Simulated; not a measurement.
Entries from a set of simulations; values are calculated unless marked as measured.

```json
{"subject": "Angle-resolved view of monolayer P, strain -1 %", "lattice_ang": [[4.3355, 0.0, 0.0], [0.0, 3.2832, 0.0], [0.0, 0.0, 17.1308]], "atoms": [["P", 0.421, 0.0, 0.562], ["P", 0.079, 0.5, 0.562], ["P", 0.921, 0.5, 0.438], ["P", 0.579, 0.0, 0.438]], "method": "DFT, PBEsol, plane-wave PAW, scalar-relativistic; PAW set soft_1", "program": "unnamed code", "settings_of_one_run": "cutoff 420 eV, 6×8×1 k-mesh, Fermi-Dirac occupations, smearing width 0.02 eV, photon energies (21.2, 150, 1486.7, 5414.7, 8047.8) eV, gaussian fwhm 0.1 eV, lorentzian fwhm at zero 0.05 eV, lorentzian slope 0.03 eV per eV, sample temperature 300 K, light unpolarised, analyser angle 54.7 deg from the beam (unpolarised) or the polarisation (linear), emission gaussian fwhm 0.3 eV, emission angle 30 deg from the normal, DOS method Gaussian, spectral half width 0.1 eV, supercell matrix ([1, 0, 0], [0, 1, 0], [0, 0, 1]), primitive lattice ([4.335507, 0.0, 0.0], [0.0, 3.283236, 0.0], [0.0, 0.0, 17.130768]) Å, paw, PAW set soft 1", "cost": "2 runs, 6.9 s in all on 4 threads of Arm Neoverse V1, shared host (the runs of this entry)", "notes": "The affinity uses the Kohn–Sham gap, which is too small, so the true affinity is lower and the true ionisation potential usually higher.", "results": {"ionisation_potential": "4.85 eV", "electron_affinity_kohn_sham": "4.27 eV"}}
```

[Logs are printed without paths, hosts, clocks, repeated set-up lines and the standing remarks that a program may print on its own settings, such as how far it seeks lower states.]

[Hosts, paths, dates, database ids (printed as entryN), source tags and the programs' standing remarks are cut or masked in the printed files.]

[Maps of the electrostatic potential energy from the program leave out the sawtooth potential of an applied field or a dipole correction, so their vacuum need not be flat; work functions include it.]
